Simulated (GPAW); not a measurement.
**BaTiO3: convergence and level of theory in optics**

How far do the settings move the optical read-outs of BaTiO3?

Program: GPAW 26.7.0. Level of theory: DFT, PBE, plane-wave PAW (GPAW data sets), scalar-relativistic, RPA, optical limit. Results are calculated unless marked as measured.

## (1) The structure

The structure is tetragonal, space group P4/mmm (No. 123). Conventional cell: a = 4.000 Å, b = 4.000 Å, c = 4.018 Å, α = 90.00°, β = 90.00°, γ = 90.00°. Nearest to Ba lie 12 O at 2.83 Å. Nearest to Ti lie 6 O at 2.00 to 2.01 Å. Nearest to O lie 2 Ti at 2.00 Å and 4 Ba at 2.83 Å. O has 2 Ti at 2.01 Å and 4 Ba at 2.83 Å nearest. Farther neighbours and most contacts between anions are not listed.

## (2) Ground state

The self-consistent density comes first; it also tells whether there is a gap, which decides the occupations and the need for a Drude term.

This step: DFT, PBE, plane-wave PAW (GPAW data sets), scalar-relativistic, ground state (GPAW 26.7.0).

gs.py reads:

```python
from ase import Atoms
from ase.dft.bandgap import bandgap
from gpaw import GPAW, PW, FermiDirac

atoms = Atoms(['Ba', 'Ti', 'O', 'O', 'O'],
              cell=[[3.999800000000, 0.000000000000, 0.000000000000],
                    [0.000000000000, 3.999800000000, 0.000000000000],
                    [0.000000000000, 0.000000000000, 4.018000000000]],
              scaled_positions=[[0.000000000000, 0.000000000000, 0.000000000000],
                                [0.500000000000, 0.500000000000, 0.500000000000],
                                [0.000000000000, 0.500000000000, 0.500000000000],
                                [0.500000000000, 0.000000000000, 0.500000000000],
                                [0.500000000000, 0.500000000000, 0.000000000000]],
              pbc=[True, True, True])
atoms.calc = GPAW(mode=PW(500), xc='PBE', kpts={'size': (6, 6, 6), 'gamma': True},
                  occupations=FermiDirac(0.05), maxiter=150, txt='gs.txt')
print('energy (eV)', atoms.get_potential_energy())
print('Fermi level (eV)', atoms.calc.get_fermi_level())
print('valence electrons', atoms.calc.get_number_of_electrons())
print('gap (eV)', bandgap(atoms.calc, output=None)[0])
print('direct gap (eV)', bandgap(atoms.calc, direct=True, output=None)[0])
atoms.calc.write('gs.gpw')
```

On the command line:

```sh
$ OMP_NUM_THREADS=1 python gs.py
```

Numbers of over 12 decimals in the logs are rounded to 6 here.

What it wrote:

```text
__  _  _
 | _ |_)|_||  |
 |__||  | ||/\| - 26.7.0

Versions:
  Python: 3.12.14
  ASE:    3.29.0
  Numpy:  2.5.5
  Scipy:  1.18.1
  Libxc:  7.0.0

Input parameters:
  mode=PW(ecut=500.0),
  kpts=MonkhorstPack(size=(6, 6, 6), gamma=True),
  maxiter=150,
  occupations=Occupations(name='fermi-dirac', width=0.05, fixmagmom=False),
  xc=XC(name='PBE')

Diagonalizing LCAO Hamiltonian
Converting LCAO to pw mode
   .---------.
[...]
|         26 |        12.751 |     0.000 |
|         27 |        15.022 |     0.000 |

Gap: 1.771 eV
Transition (v -> c):
  (s=0, k=39, n=19, [0.50, 0.50, 0.50]) -> (s=0, k=0, n=20, [0.00, 0.00, 0.00])
Direct/indirect transitions are different
Direct gap: 1.912 eV
Transition at: (s=0, k=0, n=19, [0.00, 0.00, 0.00])

--- standard output ---
energy (eV) -38.183960
Fermi level (eV) 8.554805
valence electrons 40.0
gap (eV) 1.770847
direct gap (eV) 1.912032
[key lines of the parts left out:]
Converged in 11 steps
Free energy:     -38.183960
dipole moment: (-35.454957, -35.454957, -35.616695)  # |e|*Ang
```

Elapsed: 46 s, on 1 thread of Arm Neoverse V1, shared host; peak memory 0.2 GiB.

Numbers from this step:

- energy: -38.18 eV
- Fermi energy: 8.555 eV
- gap on the k-mesh: 1.771 eV
- direct gap on the mesh: 1.912 eV
- electrons: 40

There is a gap, 1.77 eV on this mesh (points off the mesh can give less), so no carriers' term is needed.

## (3) Bands for the response

At the fixed density, many empty bands are solved on the mesh of the response, since the spectrum sums over them.

This step: DFT, PBE, plane-wave PAW (GPAW data sets), scalar-relativistic, bands at fixed density (GPAW 26.7.0).

nscf.py reads:

```python
from ase.dft.bandgap import bandgap
from gpaw import GPAW, FermiDirac

calc = GPAW('gs.gpw').fixed_density(kpts={'size': (8, 8, 8), 'gamma': True}, nbands=49, convergence={'bands': 43},
                                    occupations=FermiDirac(0.001), txt='nscf.txt')
print('gap (eV)', bandgap(calc, output=None)[0])
print('direct gap (eV)', bandgap(calc, direct=True, output=None)[0])
print('top band over the Fermi level (eV)', min(calc.get_eigenvalues(kpt=k)[42] for k in range(len(calc.get_ibz_k_points()))) - calc.get_fermi_level())
calc.write('full.gpw', mode='all')
```

On the command line:

```sh
$ OMP_NUM_THREADS=1 python nscf.py
```

What it wrote:

```text
Diagonalizing LCAO Hamiltonian
Converting LCAO to pw mode
convergence criteria:
- Maximum integral of absolute [eigenst]ate change: 4e-08 eV^2 / valence electron
maximum number of iterations: 150

SCF iterations
|iter     |      energy | eigst |  dens |
|iter:   1||             | +3.02 |       |
|iter:   2||             | +1.84 |       |
|iter:   3||             | +0.84 |       |
[...]
|iter:   9||             | -6.26 |       |
|iter:  10||             | -7.29 |       |
|iter:  11||             | -7.91c|       |
SCF steps: 11
  __  _  _
 | _ |_)|_||  |
 |__||  | ||/\| - 26.7.0

Versions:
  Python: 3.12.14
  ASE:    3.29.0
  Numpy:  2.5.5
  Scipy:  1.18.1
  Libxc:  7.0.0

Input parameters:
  mode=PW(ecut=500.0),
  convergence={'bands': 43},
  gpts=array([21, 21, 21]),
  kpts=MonkhorstPack(size=(8, 8, 8), gamma=True),
  maxiter=150,
  nbands=49,
  occupations=Occupations(name='fermi-dirac', width=0.001, fixmagmom=False),
  parallel={},
  xc=XC(name='PBE')

--- standard output ---
gap (eV) 1.770847
direct gap (eV) 1.912032
top band over the Fermi level (eV) 20.061620
```

Wall time 2.1 min (1 thread); peak memory 0.25 GiB.

## (4) Dielectric function, RPA

Local fields let the induced charge screen the field inside the cell, which as a rule lowers ε, most along directions where the density is uneven.

This step: DFT, PBE, plane-wave PAW (GPAW data sets), scalar-relativistic, RPA, optical limit (GPAW 26.7.0).

df.py reads:

```python
from gpaw.response.df import DielectricFunction

df = DielectricFunction('full.gpw', frequencies={'type': 'nonlinear', 'domega0': 0.03, 'omega2': 8},
                        ecut=60,
                        eta=0.2,
                        nbands=43,
                        txt='df.txt')
for direction in ['x', 'z']:
    df.get_dielectric_function(xc='RPA', direction=direction, filename=f'df_{direction}.csv')
```

On the command line:

```sh
$ OMP_NUM_THREADS=1 python df.py
```

What it wrote:

```text
Using integrator: PointIntegrator
NonLinearFrequencyDescriptor(from 0.000 to 80.325 eV, 520 points)
Nonperiodic BCs:  [False False False]
Using integrator: PointIntegrator
NonLinearFrequencyDescriptor(from 0.000 to 80.325 eV, 520 points)
Nonperiodic BCs:  [False False False]

Calculating chi0 body with:
    Ground state adapter containing:
    Number of spins: 1
    Number of kpoints: 512
    Number of irreducible kpoints: 75
    Number of completely occupied states: 20
    Number of partially occupied states: 20

    Linear response parametrization:
    q_c: [0.0, 0.0, 0.0]
[...]
Calculating chi0 optical extensions with:
    Ground state adapter containing:
    Number of spins: 1
    Number of kpoints: 512
    Number of irreducible kpoints: 75
    Number of completely occupied states: 20
    Number of partially occupied states: 20

    Linear response parametrization:
    Number of frequency points: 520
    Planewave cutoff: 60.0
    Number of bands: 43
    Number of planewaves: 81
    Broadening (eta): 0.2
Integrating chi0 head and wings.

Symmetries of q_c:
    Direct symmetries (Uq -> q): 16
    Indirect symmetries (TUq -> q): 0
In total 16 allowed symmetries.

75 groups of equivalent kpoints. 85.3515625% reduction.

Integral kind: spectral function wings
```

Run time: 28 s. Hardware: 1 thread; peak memory 0.46 GiB.

This step gave:

```
electronic dielectric constant ε∞, mean over x, y and z (by symmetry where fewer were run) : 6.037
main peak of Im epsilon, first axis                                                        : 4.047 eV
centre of weight of the strongest loss peak in the window                                  : 13.08 eV
```

The Im ε has structure finer than the step of the table below, so its rows give means over 1 eV, whole bins alone (the curve runs from 0 to 20.1 eV). Peaks (eV: height): E ∥ x 4.1: 6.83, 7.2: 4.42, 9.0: 4.42; E ∥ z 4.1: 6.71, 7.2: 4.44, 9.0: 4.41.

Values under the direct gap are tails of Lorentzian lines. The Im ε by photon energy; means over each step:

```tsv
photon energy (eV)	E ∥ x	E ∥ z
1	0.126	0.126
2	0.845	0.847
3	3.41	3.41
4	6.02	5.94
5	3.79	3.80
6	2.99	3.00
7	4.08	4.09
8	3.88	3.80
9	4.22	4.19
10	3.67	3.65
11	2.75	2.75
12	1.84	1.86
13	0.987	1.00
14	0.842	0.856
15	1.10	1.09
16	1.20	1.19
17	1.44	1.42
18	1.59	1.59
19	1.52	1.52
```

## (5) ALDA kernel

The adiabatic LDA kernel adds short-range exchange and correlation to the response; in crystals it binds no excitons.

This step: DFT, PBE, plane-wave PAW (GPAW data sets), scalar-relativistic, linear-response TDDFT with the ALDA kernel, optical limit (GPAW 26.7.0).

df.py: that of step 4 with these lines changed.

```diff
@@ -8,2 +8,2 @@
 for direction in ['x', 'z']:
-    df.get_dielectric_function(xc='RPA', direction=direction, filename=f'df_{direction}.csv')
+    df.get_dielectric_function(xc='ALDA', direction=direction, filename=f'df_{direction}.csv')
```

On the command line:

```sh
$ OMP_NUM_THREADS=1 python df.py
```

What it wrote:

```text
Using integrator: PointIntegrator
NonLinearFrequencyDescriptor(from 0.000 to 80.325 eV, 520 points)
Nonperiodic BCs:  [False False False]
Using integrator: PointIntegrator
NonLinearFrequencyDescriptor(from 0.000 to 80.325 eV, 520 points)
Nonperiodic BCs:  [False False False]

Calculating chi0 body with:
    Ground state adapter containing:
    Number of spins: 1
    Number of kpoints: 512
    Number of irreducible kpoints: 75
    Number of completely occupied states: 20
    Number of partially occupied states: 20

    Linear response parametrization:
    q_c: [0.0, 0.0, 0.0]
[...]
Calculating chi0 optical extensions with:
    Ground state adapter containing:
    Number of spins: 1
    Number of kpoints: 512
    Number of irreducible kpoints: 75
    Number of completely occupied states: 20
    Number of partially occupied states: 20

    Linear response parametrization:
    Number of frequency points: 520
    Planewave cutoff: 60.0
    Number of bands: 43
    Number of planewaves: 81
    Broadening (eta): 0.2
Integrating chi0 head and wings.

Symmetries of q_c:
    Direct symmetries (Uq -> q): 16
    Indirect symmetries (TUq -> q): 0
In total 16 allowed symmetries.

75 groups of equivalent kpoints. 85.3515625% reduction.

Integral kind: spectral function wings
```

Elapsed: 34 s, on 1 thread; peak memory 0.98 GiB.

Numbers from this step:

- electronic dielectric constant ε∞, mean over x, y and z (by symmetry where fewer were run): 6.131
- main peak of Im epsilon, first axis: 4.039 eV
- centre of weight of the strongest loss peak in the window: 12.95 eV

The runs together, line E ∥ x. Im ε, E ∥ x against photon energy; read off at these points:

```tsv
photon energy (eV)	base run	ALDA kernel
0.0	0	0
1.0	0.115	0.118
2.0	0.797	0.811
3.0	3.32	3.40
4.0	6.81	6.99
5.0	3.81	3.82
6.0	3.03	3.04
7.0	4.23	4.31
7.2	4.41	4.49
8.0	3.53	3.65
8.4	4.37	4.51
9.0	4.42	4.46
10.0	3.71	3.73
11.0	2.60	2.57
12.0	1.83	1.75
13.0	0.949	0.944
14.0	0.859	0.891
15.0	1.13	1.18
16.0	1.21	1.37
17.0	1.42	1.61
18.0	1.57	1.74
19.0	1.45	1.67
20.0	1.82	2.41
```

ε∞ goes from 6.04 to 6.13, the main peak goes from 4.05 to 4.04 eV and the centre of weight of the strongest loss peak goes from 13.1 to 13.0 eV, at about the same cost with the bands' step included (this step alone took 34 s, against 28 s).

The most distinct maxima of the Im ε, E ∥ x (base run) lie at 4.07, 7.21 and 9.02 eV, the highest at 4.07 eV. 

## (6) What came out

```json
{
  "electronic dielectric constant ε∞, mean over x, y and z (by symmetry where fewer were run) (RPA)": "6.04",
  "main peak of Im epsilon, first axis": "4.05 eV",
  "centre of weight of the strongest loss peak in the window, first axis": "13.1 eV"
}
```

What this shows: ε∞ moves in “ALDA kernel” (+2 %). On the mesh the gap is 1.77 eV and the least direct gap 1.91 eV, so on this mesh the band edges lie at different points. In the base spectrum excitons and phonon-assisted transitions are missing; PBE gaps are as a rule too small, which pulls the onset down and ε∞ up. Spin-orbit coupling is left out although heavy atoms are present. The sum runs over mesh points, so small or evenly spaced maxima can still be ripples of the mesh. The curves end at 20 eV, about where the summed bands run out. In this version of GPAW the matrix elements of the optical limit are incomplete, which can lower ε − 1 by up to a tenth where first-row anions or d states rule, and shift it by more in d metals.

[Machine, clock and banner lines and Python warnings are left out of the logs.]

[Logs are printed without paths, hosts, clocks, repeated set-up lines and the standing remarks that a program may print on its own settings, such as how far it seeks lower states.]

[Hosts, paths, dates, database ids (printed as entryN), source tags and the programs' standing remarks are cut or masked in the printed files.]
